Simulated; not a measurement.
# Magnetic state of CaMn2Bi2 from several starts

Wanted: the moments of CaMn2Bi2 and the energy of each order that was tried.

Program: an electronic-structure code. Level of theory: PBEsol; plane-wave spin-polarised DFT, collinear, default PAW files, self-consistent single point. Results are calculated unless marked as measured.

**Measured values to reproduce.**

“Metallic behavior induced by potassium doping of the trigonal antiferromagnetic insulator EuMn2As2” (2016, arxiv:1606.03969) quotes from earlier work for CaMn2Bi2, trigonal CaAl2Si2-type (bulk crystal): moment (ordered moment per Mn) 3.85 μB [literature value compiled in a comparison table].

In doubt: warnings of the run leave room for a lower electronic state (steps 2, 4, 5), so energies may not be the lowest and differences between runs may mislead.

**1. Set-up**

Symmetry: P-3m1, No. 164, trigonal system. Conventional cell: a = 4.626 Å, b = 4.626 Å, c = 7.729 Å, α = 90.00°, β = 90.00°, γ = 120.00°. Ca has 6 Bi at 3.29 Å nearest. Mn has 4 Bi at 2.86 to 2.87 Å nearest. Bi has 4 Mn at 2.86 to 2.87 Å and 3 Ca at 3.29 Å nearest. Farther neighbours are not listed.

**2. Order 1, typed as ferro ++**

A self-consistent run from these starting moments shows which magnetic state they lead to.

All moments start parallel, the simplest order.

Input file input.yaml:

```yaml
crystal:
  lattice:
    - [4.6263818529, 0.0, 0.0]
    - [-2.3131909265, 4.0065642123, 0.0]
    - [0.0, 0.0, 7.728792]
  atoms:
    - { symbol: Ca, position: [0.0, 0.0, 0.0] }
    - { symbol: Mn, position: [0.66666667, 0.33333333, 0.620735], spin: 3.5 }
    - { symbol: Mn, position: [0.33333333, 0.66666667, 0.379265], spin: 3.5 }
    - { symbol: Bi, position: [0.66666667, 0.33333333, 0.248809] }
    - { symbol: Bi, position: [0.33333333, 0.66666667, 0.751191] }
magnetization:
  spin_polarized: true
kpoints:
  mp_grid: { grid: [12, 12, 6] }
hamiltonian:
  xc: pbesol
scf:
  occupations: { method: fermi_dirac, width: 0.15 }
checkpoint:
  write: ground.run
  compress: false
  write_wavefunctions: false
  write_every: 100000
```

Started as:

```sh
dft run input.yaml --threads 4 --pin off --max-ram 15360MiB --backend cpu --events-out ev --progress --plain --runs-dir out
```

Numbers of over 12 decimals in the logs are rounded to 6 here.

The program printed:

```text
band count auto-derived: 48 (N_el = 70.0; filled up to band 35; 47 by the electrons, moments and atoms)
Engine: dft, aarch64-unknown-linux-gnu
Pseudopotentials: kind: paw
Pseudopotential: Ca, paw, valence charge 10, recommended cutoff 420 eV (normal), Ca.paw
Pseudopotential: Mn, paw, valence charge 15, recommended cutoff 420 eV (normal), Mn.paw
Pseudopotential: Bi, paw, valence charge 15, recommended cutoff 420 eV (normal), Bi.paw
Functional definition: PBEsol
  exchange = pbesol_x
  correlation = pbesol_c
Crystal: 5 atoms, lattice volume = 143.260 Å³
Basis set: ecut = 420 eV, 2791 PW (Γ)
Bands: 48, of which v1, the nominal top of the filled ones, is band 35 counted from 1 (34 counted from 0)
Symmetry: 12 space group operations
Space group: P-3m1 (ITA 164), of the structure as read, at distance tolerance 5.2e-5 Å
Magnetic group: BNS 164.85 (UNI 1315), of the structure as read, at distance tolerance 5.2e-5 Å
k-points: 100 of 864
Non-local potential: Ca, projectors of the file, l = 0: 3, l = 1: 2, l = 2: 2
Non-local potential: Mn, projectors of the file, l = 0: 3, l = 1: 2, l = 2: 3, l = 3: 1
Non-local potential: Bi, projectors of the file, l = 0: 2, l = 1: 2, l = 2: 2, l = 3: 2
PAW form: soft (Blöchl's): semilocal exchange-correlation on the pseudo side does not see the compensation charge
PAW frozen core: Ca, regenerated for the run's functional, and the local potential with it (the file was generated under x = pbe(κ = 0.804, μ = 0.219515), c = pbe(β = 0.066725))
PAW frozen core: Mn, regenerated for the run's functional, and the local potential with it (the file was generated under x = pbe(κ = 0.804, μ = 0.219515), c = pbe(β = 0.066725))
PAW frozen core: Bi, regenerated for the run's functional, and the local potential with it (the file was generated under x = pbe(κ = 0.804, μ = 0.219515), c = pbe(β = 0.066725))
PAW one-centre angular grid: Ca, 110 points (default); XC on 64 Gauss nodes
PAW one-centre angular grid: Mn, 590 points (default); XC on 64 Gauss nodes
PAW one-centre angular grid: Bi, 590 points (default); XC on 64 Gauss nodes
Initial density: superposition of atomic densities (chi_scale 0.1, normalization cell, long waves kept (reshape's long-wave potential 0.06 eV rms))
Starting moments: Σ|m| = 7 μB on 2 of 5 sites
Initial wavefunctions: pseudopotential atomic-orbital guess
Functional: x = pbesol(κ = 0.804, μ = 0.123457), c = pbesol(β = 0.046)
SCF iter   1: F=—  HF=-34015.250611 eV  |F-HF|=—  |Δ(HF+E_count)|=         —  Δρ=6.04e-2 (↑6.04e-2 ↓3.25e-2)  dr2=5.81e0  dr2_m=2.33e0  M=8.858 μB ∫|m|=8.992 μB  β_m=0.30  ethr=3.10e-3  ⟨swp⟩=10.9  Hψ=46930  notcnv=0
Mixer restart at iter 1: flushing history
preconditioner: auto → Kerker (q_TF=auto, 2.421 Å⁻¹)  [metal: Δε(μ)=0.010 eV  Ē_g=13.057 eV  σ=0.150 eV  W_gap=0.02  n_scr=34 (ndim 8)  ℏωp=21.0 eV  f_vac=0.005  D(μ)=4.02/eV (n_scr^D=22)]
spin=Collinear: Kerker preconditioning applied to the charge; magnetization (m = ρ↑ − ρ↓) channel mixes plain (no charge-response kernel on spin).
SCF iter   2: F=—  HF=-34014.838943 eV  |F-HF|=—  |Δ(HF+E_count)|=   4.12e-1  Δρ=3.63e-2 (↑3.63e-2 ↓2.27e-2)  dr2=2.47e0  dr2_m=9.38e-1  M=8.842 μB ∫|m|=8.977 μB  β_m=0.54  ethr=3.10e-3  ⟨swp⟩=3.2  Hψ=17427  notcnv=0  defer=1
SCF iter   3: F=—  HF=-34014.661814 eV  |F-HF|=—  |Δ(HF+E_count)|=   1.77e-1  Δρ=6.55e-3 (↑6.55e-3 ↓3.68e-3)  dr2=2.05e-1  dr2_m=1.15e-2  M=8.812 μB ∫|m|=8.984 μB  β_m=0.58  ethr=3.10e-3  ⟨swp⟩=4.3  Hψ=18995  notcnv=0
SCF iter   4: F=—  HF=-34014.660785 eV  |F-HF|=—  |Δ(HF+E_count)|=   1.03e-3  Δρ=3.07e-3 (↑3.07e-3 ↓2.03e-3)  dr2=4.30e-2  dr2_m=2.85e-3  M=8.828 μB ∫|m|=9.016 μB  β_m=0.76  ethr=2.93e-4  ⟨swp⟩=2.0  Hψ=15086  notcnv=0
SCF iter   5: F=—  HF=-34014.651355 eV  |F-HF|=—  |Δ(HF+E_count)|=   9.43e-3  Δρ=9.01e-4 (↑9.01e-4 ↓7.48e-4)  dr2=9.17e-3  dr2_m=1.02e-4  M=8.849 μB ∫|m|=9.043 μB  β_m=0.88  ethr=6.14e-5  ⟨swp⟩=2.0  Hψ=13262  notcnv=0
SCF iter   6: F=—  HF=-34014.651083 eV  |F-HF|=—  |Δ(HF+E_count)|=   2.72e-4  Δρ=5.85e-4 (↑3.88e-4 ↓5.85e-4)  dr2=3.65e-3  dr2_m=3.09e-5  M=8.866 μB ∫|m|=9.060 μB  β_m=0.94  ethr=1.31e-5  ⟨swp⟩=1.1  Hψ=9651  notcnv=0
SCF iter   7: F=—  HF=-34014.650962 eV  |F-HF|=—  |Δ(HF+E_count)|=   1.21e-4  Δρ=4.83e-4 (↑1.32e-4 ↓4.83e-4)  dr2=4.90e-4  dr2_m=6.76e-5  M=8.853 μB ∫|m|=9.049 μB  β_m=0.97  ethr=5.22e-6  ⟨swp⟩=2.0  Hψ=11884  notcnv=0
SCF iter   8: F=—  HF=-34014.651024 eV  |F-HF|=—  |Δ(HF+E_count)|=   6.24e-5  Δρ=1.62e-4 (↑6.01e-5 ↓1.62e-4)  dr2=7.84e-5  dr2_m=7.76e-6  M=8.850 μB ∫|m|=9.047 μB  β_m=0.99  ethr=7.00e-7  ⟨swp⟩=2.2  Hψ=12295  notcnv=0
SCF iter   9: F=—  HF=-34014.651031 eV  |F-HF|=—  |Δ(HF+E_count)|=   7.19e-6  Δρ=4.12e-5 (↑2.13e-5 ↓4.12e-5)  dr2=6.46e-6  dr2_m=3.09e-7  M=8.849 μB ∫|m|=9.046 μB  β_m=0.99  ethr=1.12e-7  ⟨swp⟩=2.0  Hψ=12168  notcnv=0
SCF iter  10: F=—  HF=-34014.651034 eV  |F-HF|=—  |Δ(HF+E_count)|=   2.36e-6  Δρ=1.73e-5 (↑1.73e-5 ↓1.04e-5)  dr2=1.27e-6  dr2_m=1.05e-7  M=8.849 μB ∫|m|=9.046 μB  β_m=1.00  ethr=9.23e-9  ⟨swp⟩=2.1  Hψ=12556  notcnv=0
SCF iter  11: F=—  HF=-34014.651034 eV  |F-HF|=—  |Δ(HF+E_count)|=   1.38e-7  Δρ=1.24e-5 (↑6.53e-6 ↓1.24e-5)  dr2=7.48e-7  dr2_m=1.62e-8  M=8.850 μB ∫|m|=9.046 μB  β_m=0.94  ethr=1.82e-9  ⟨swp⟩=2.0  Hψ=14975  notcnv=0
SCF iter  12: F=—  HF=-34014.651034 eV  |F-HF|=—  |Δ(HF+E_count)|=   7.17e-8  Δρ=2.15e-6 (↑2.15e-6 ↓2.04e-6)  dr2=6.11e-8  dr2_m=1.20e-10  M=8.850 μB ∫|m|=9.046 μB  β_m=0.97  ethr=1.07e-9  ⟨swp⟩=1.9  Hψ=11019  notcnv=0
SCF iter  13: F=-34014.651034 eV  HF=-34014.651034 eV  |F-HF|=2.31e-9  |Δ(HF+E_count)|=   4.39e-9  Δρ=8.65e-7 (↑4.07e-7 ↓8.65e-7)  dr2=3.75e-9  dr2_m=1.09e-10  M=8.850 μB ∫|m|=9.046 μB  ethr=8.73e-11  ⟨swp⟩=1.0  Hψ=20717  notcnv=0
SCF 1 converged in 13 iterations: F = -34014.651034 eV  dr2 = 3.75e-9
  greatest PAW one-centre occupation: 1.003 electrons in one spin orbital (limit 2), on the Mn atom at site 2 (counted from 0), in its partial waves of l = 1
WARN: an SCF from antiferromagnetic starting moments (0.00, -4.06, 4.06, 0.00, 0.00 Bohr magnetons, atom by atom) was not made, by what the run has read of turns of its moments that order reads lower: the deck asks for what bars it, or types moments that do (magnetization.spin_polarized, in the input reference, names some of the keys), or the run goes by scf.lower_state_search: light, the default, which as a rule tries one only behind a close that has lost an order of both signs, or on which an open d or half-filled 4f shell of a PAW file has lost a moment that was set nearer to Hund's than to what is left; [rest of the remark cut]
SCF converged after 13 iterations
Magnetization: 8.8495 μB (39.4248 up, 30.5752 down)
Absolute magnetization: 9.0497 μB (∫|ρ↑−ρ↓|, with the PAW one-centre terms)
Spin contamination: 0.2113 ħ² per cell (⟨S²⟩ above its minimum at these occupations)
Per-site moments (μB) at R_I (Å): [(0.050828, 1.357643), (4.094506, 1.177691), (4.094506, 1.177691), (-0.025791, 1.177691), (-0.025791, 1.177691)]
Free energy (F): -34014.651034 eV
Harris-Foulkes:  -34014.651034 eV  (|F-HF|=2.31e-9)
Internal energy: -34014.359250 eV  (E = F + TS)
E sigma→0 (E₀):  -34014.505142 eV
Entropy (-TS):   -0.291783 eV (-58.357 meV/atom)
Fermi energy:    9.035936 eV
--- Per-component energies (eV) ---
  E_band       = -1021.211918
  E_kinetic    = 1483.627103
  E_local      = -9392.049000  (includes V_loc(G=0)·N_el)
  E_nonlocal   = 1689.996207
  E_hartree    = 3595.134885
  E_xc         = -653.128419
  E_vxc        = -737.433546  (∫ρ·V_xc dr)
  E_paw        = -24410.957350  (= ΣΔE_a)
  E_vpaw       = -1255.626267  (= ΣTr[D̂ρ^β])
  E_aug_tail   = -0.000968  (compensation charges beyond the density's cutoff)
  E_ewald      = -6327.619307
  E_core_change = 0.637599  (= ΣΔE_core)
  E_smearing   = -0.291783  (= −TS)
  E_closure    = 0.000000  (closes the sum)
  Σ components = -34014.651034   (vs F -34014.651034, Δ=0.00e0)
```

Wall time 22 s (4 threads of Arm Neoverse V2, shared host); peak memory 1.1 GiB; 85 s of CPU time.

In the SCF lines HF is the Harris–Foulkes energy and dr2 the Hartree energy of the density residual, in eV; the loop may stop once dr2 is under the threshold and the program's other checks hold. Hψ counts applications of the Hamiltonian.

Site moment by atom:

| atom | site moment (μB) |
| --- | --- |
| Ca1 | 0.05 |
| Mn2 | 4.09 |
| Mn3 | 4.09 |
| Bi4 | -0.03 |
| Bi5 | -0.03 |

The run ends ferromagnetic, with moments up to 4.09 μB.

**3. Order 2, typed as antiferro +−**

Now an order with opposed moments, at the same cutoff and smearing.

input.yaml, the sections that differ from step 2:

```yaml
crystal:
  lattice:
    - [4.6263818529, 0.0, 0.0]
    - [-2.3131909265, 4.0065642123, 0.0]
    - [0.0, 0.0, 7.728792]
  atoms:
    - { symbol: Ca, position: [0.0, 0.0, 0.0] }
    - { symbol: Mn, position: [0.66666667, 0.33333333, 0.620735], spin: 3.5 }
    - { symbol: Mn, position: [0.33333333, 0.66666667, 0.379265], spin: -3.5 }
    - { symbol: Bi, position: [0.66666667, 0.33333333, 0.248809] }
    - { symbol: Bi, position: [0.33333333, 0.66666667, 0.751191] }
output:
  write_density: true
  write_potential: true
  elf: true
  volumetric_format: npy
# magnetization, kpoints, hamiltonian, scf, checkpoint: as in step 2
```

The program printed:

```text
[...]
Crystal: 5 atoms, lattice volume = 143.260 Å³
Basis set: ecut = 420 eV, 2791 PW (Γ)
Bands: 48, of which v1, the nominal top of the filled ones, is band 35 counted from 1 (34 counted from 0)
Symmetry: 6 space group operations
[...]
k-points: 100 of 864 (time reversal used)
[...]
Starting moments: Σ|m| = 7 μB on 2 of 5 sites
Starting magnetic order: antiferromagnet; an inversion exchanges its spin sublattices: spin-degenerate at every k-point
[...]
SCF iter   1: F=—  HF=-34015.432497 eV  |F-HF|=—  |Δ(HF+E_count)|=         —  Δρ=4.67e-2 (↑4.67e-2 ↓4.67e-2)  dr2=5.11e0  dr2_m=2.15e0  M=-0.001 μB ∫|m|=8.851 μB  β_m=0.30  ethr=3.10e-3  ⟨swp⟩=10.8  Hψ=47666  notcnv=0
[...]
SCF iter  14: F=-34015.037755 eV  HF=-34015.037755 eV  |F-HF|=7.76e-9  |Δ(HF+E_count)|=   1.13e-8  Δρ=1.22e-6 (↑1.10e-6 ↓1.22e-6)  dr2=1.10e-8  dr2_m=1.59e-10  M=0.000 μB ∫|m|=8.949 μB  ethr=4.82e-11  ⟨swp⟩=1.2  Hψ=22870  notcnv=0
SCF 1 converged in 14 iterations: F = -34015.037755 eV  dr2 = 1.10e-8
[...]
SCF converged after 14 iterations
Magnetization: 0.0000 μB (35.0000 up, 35.0000 down)
Absolute magnetization: 8.9525 μB (∫|ρ↑−ρ↓|, with the PAW one-centre terms)
[...]
Per-site moments (μB) at R_I (Å): [(-4.841711751507461e-8, 1.357643), (4.077119, 1.177691), (-4.077118, 1.177691), (0.00595801, 1.177691), (-0.00595825, 1.177691)]
Free energy (F): -34015.037755 eV
[...]
Internal energy: -34014.924998 eV  (E = F + TS)
E sigma→0 (E₀):  -34014.981376 eV
Entropy (-TS):   -0.112757 eV (-22.551 meV/atom)
Fermi energy:    9.071834 eV
[...]
--- Band table (eV; the first three rows and the last of 200) ---
  k-point 0 ↑: bands = [... 31 lower, 7.6683, 8.6568, 9.2470, 9.2470, 9.7657, 9.8604, 9.8604, 10.4352, ... 9 higher]
  k-point 1 ↑: bands = [... 31 lower, 7.6976, 8.2555, 9.1924, 9.1924, 9.8938, 9.8938, 9.8985, 10.6041, ... 9 higher]
  k-point 2 ↑: bands = [... 31 lower, 7.7604, 7.7604, 9.0858, 9.0858, 9.9624, 9.9624, 10.0700, 10.7193, ... 9 higher]
  k-point 99 ↓: bands = [... 31 lower, 6.5241, 6.8535, 7.8069, 7.8436, 9.6202, 9.6421, 9.9570, 10.1345, ... 9 higher]
```

The job ended after 50 s (4 threads; peak memory 1.2 GiB; 3.3 min of CPU time).

Site moment by atom:

| atom | site moment (μB) |
| --- | --- |
| Ca1 | 0.00 |
| Mn2 | 4.08 |
| Mn3 | -4.08 |
| Bi4 | 0.01 |
| Bi5 | -0.01 |

The run ends antiferromagnetic, with moments up to 4.08 μB, 77.3 meV an atom below the first run in free energy.

Spin density in the ac plane at fractional y = 0.333, with atoms of Mn and Bi within 0.2 Å of it.

Ten even steps from '0' (0.0 e/Å³) to '9' (6.8 e/Å³), each cell a mean:
```
00000000000000
00000000000000
00000000000000
00000000000000
00000000000000
00000000000000
00000000011000
00000000364100
00000001596100
00000000253100
00000000010000
00000000000000
00000000000000
00000000000000
00000000000000
00000000000000
00000000000000
00000000000000
00000000000000
00000000000000
00000000000000
00000000000000
00000000000000
```
Columns run along a (4.6 Å), rows up along c (7.7 Å). Atoms in or near the plane, at fractional coordinates: Mn at (0.67, 0.62), Bi at (0.67, 0.25).

Valence density in the ac plane at fractional y = 0.333, with atoms of Mn and Bi within 0.2 Å of it. It is the smooth field of the valence electrons, not physical close to the nuclei.

Ten steps, logarithmic in the rise over the least value, from '0' (0 e/Å³) to '9' (24 e/Å³), each cell a mean:
```
00000000000000
00000000000000
00000000000000
00100000000000
01110000000000
11111001121100
01111012454210
00000014798520
00000015899620
00000014787410
00000002354210
00000001121100
00000001111100
00000011122110
00000012344211
00000124566421
00000125677531
00000125677531
00000124566421
00000012343210
00000001111100
00000000000000
00000000000000
```
Columns run along a (4.6 Å), rows up along c (7.7 Å). Atoms in or near the plane, at fractional coordinates: Mn at (0.67, 0.62), Bi at (0.67, 0.25).

ELF in the ac plane at fractional y = 0.333, with atoms of Mn and Bi within 0.2 Å of it. It is the smooth field of the valence electrons, not physical close to the nuclei.

Ten even steps from '_' (0.03) to '@' (0.88), each cell a mean:
```
______________..........____
..............__________....
==========--::..........::--
++******++++--::......::--==
++++++++++++==::......::--++
++++++++++++--..........::==
++++++++++==::..--++==::..--
==========--..--##%%%%==..::
--======--::..==%%@@@@++::::
::--------::..--##%%##==....
::::::::::::....--==--....::
::......::::::::::::..::::::
::......::--==============--
::......::==++++======++++==
--::....--==++============++
==::..::--++====::..::====++
++--::::==++==--....__--==++
++--::--++++==--....__--==++
++--::::==++++==--..::==++++
==..__..--++++++======++++**
..______..==++**++++++++**==
__________..--++++++++++==::
____________..::--------::__
```
Columns run along a (4.6 Å), rows up along c (7.7 Å). Atoms in or near the plane, at fractional coordinates: Mn at (0.67, 0.62), Bi at (0.67, 0.25).

**4. Run 3 (antiferro q=(0,0,1/2) +−+−)**

Wavevectors q are in fractions of the reciprocal vectors of the first cell as typed.

This order needs a doubled cell of 10 atoms.

input.yaml, the sections that differ from step 3:

```yaml
crystal:
  lattice:
    - [4.6263818529, 0.0, 0.0]
    - [-2.3131909265, 4.0065642123, 0.0]
    - [0.0, 0.0, 15.457584]
  atoms:
    - { symbol: Ca, position: [0.0, 0.0, 0.0] }
    - { symbol: Ca, position: [0.0, 0.0, 0.5] }
    - { symbol: Mn, position: [0.66666667, 0.33333333, 0.3103675], spin: 3.5 }
    - { symbol: Mn, position: [0.66666667, 0.33333333, 0.8103675], spin: -3.5 }
    - { symbol: Mn, position: [0.33333333, 0.66666667, 0.1896325], spin: 3.5 }
    - { symbol: Mn, position: [0.33333333, 0.66666667, 0.6896325], spin: -3.5 }
    - { symbol: Bi, position: [0.66666667, 0.33333333, 0.1244045] }
    - { symbol: Bi, position: [0.66666667, 0.33333333, 0.6244045] }
    - { symbol: Bi, position: [0.33333333, 0.66666667, 0.3755955] }
    - { symbol: Bi, position: [0.33333333, 0.66666667, 0.8755955] }
kpoints:
  mp_grid: { grid: [12, 12, 3] }
# magnetization, hamiltonian, scf, checkpoint: as in step 3
# output: removed
```

The program printed:

```text
[...]
Crystal: 10 atoms, lattice volume = 286.520 Å³
Basis set: ecut = 420 eV, 5613 PW (Γ)
Bands: 95, of which v1, the nominal top of the filled ones, is band 70 counted from 1 (69 counted from 0)
Symmetry: 12 space group operations
[...]
k-points: 50 of 432
[...]
Starting moments: Σ|m| = 14 μB on 4 of 10 sites
[...]
Free energy (F): -68029.343817 eV
[...]
Internal energy: -68028.794939 eV  (E = F + TS)
E sigma→0 (E₀):  -68029.069378 eV
Entropy (-TS):   -0.548878 eV (-54.888 meV/atom)
Fermi energy:    9.033516 eV
[...]
[key lines of the parts left out:]
SCF converged after 13 iterations
Magnetization: 0.0000 μB (70.0000 up, 70.0000 down)
```

Elapsed: 35 s, on 4 threads; peak memory 2 GiB.

Site moment by atom:

| atom | site moment (μB) |
| --- | --- |
| Ca1 | 0.00 |
| Ca2 | 0.00 |
| Mn3 | 4.08 |
| Mn4 | -4.08 |
| Mn5 | 4.08 |
| Mn6 | -4.08 |
| Bi7 | -0.03 |
| Bi8 | 0.03 |
| Bi9 | -0.03 |
| Bi10 | 0.03 |

The run ends antiferromagnetic, with moments up to 4.08 μB, 4.17 meV an atom below the first run in free energy.

**5. Run 4 (antiferro q=(0,1/2,0) +−−+)**

The density is converged from the given moments; the state reached depends on that start.

This order needs a doubled cell of 10 atoms.

This run holds the same structure in another cell (b 4.626 → 9.253 Å, c 15.458 → 7.729 Å).

input.yaml, the sections that differ from step 4:

```yaml
crystal:
  lattice:
    - [4.6263818529, 0.0, 0.0]
    - [-4.626381853, 8.0131284246, 0.0]
    - [0.0, 0.0, 7.728792]
  atoms:
    - { symbol: Ca, position: [0.0, 0.0, 0.0] }
    - { symbol: Ca, position: [0.0, 0.5, 0.0] }
    - { symbol: Mn, position: [0.66666667, 0.166666665, 0.620735], spin: 3.5 }
    - { symbol: Mn, position: [0.66666667, 0.666666665, 0.620735], spin: -3.5 }
    - { symbol: Mn, position: [0.33333333, 0.333333335, 0.379265], spin: -3.5 }
    - { symbol: Mn, position: [0.33333333, 0.833333335, 0.379265], spin: 3.5 }
    - { symbol: Bi, position: [0.66666667, 0.166666665, 0.248809] }
    - { symbol: Bi, position: [0.66666667, 0.666666665, 0.248809] }
    - { symbol: Bi, position: [0.33333333, 0.333333335, 0.751191] }
    - { symbol: Bi, position: [0.33333333, 0.833333335, 0.751191] }
kpoints:
  mp_grid: { grid: [12, 6, 6] }
# magnetization, hamiltonian, scf, checkpoint: as in step 4
```

The program printed:

```text
[...]
Crystal: 10 atoms, lattice volume = 286.520 Å³
Basis set: ecut = 420 eV, 5585 PW (Γ)
Bands: 95, of which v1, the nominal top of the filled ones, is band 70 counted from 1 (69 counted from 0)
Symmetry: 4 space group operations
[...]
k-points: 134 of 432
[...]
Starting moments: Σ|m| = 14 μB on 4 of 10 sites
[...]
Free energy (F): -68029.932065 eV
[...]
Internal energy: -68029.747082 eV  (E = F + TS)
E sigma→0 (E₀):  -68029.839574 eV
Entropy (-TS):   -0.184983 eV (-18.498 meV/atom)
Fermi energy:    8.923389 eV
[...]
[key lines of the parts left out:]
SCF converged after 11 iterations
Magnetization: 0.0000 μB (70.0000 up, 70.0000 down)
```

Wall time 84 s (4 threads); peak memory 3.9 GiB.

The run ends antiferromagnetic, with moments up to 4.07 μB, 63.0 meV an atom below the first run in free energy.

(Part 1 of 2 ends here.)

[Logs and program files are shortened in this print: banners, set-up blocks, solver, clock and traceback lines can be left out without a mark of their own.]

[Logs are printed without paths, hosts, clocks, repeated set-up lines and the standing remarks that a program may print on its own settings, such as how far it seeks lower states.]

[Hosts, paths, dates, database ids (printed as entryN), source tags and the programs' standing remarks are cut or masked in the printed files.]

[Where a cell is said to come from a database of computed structures, the database is the Materials Project.]
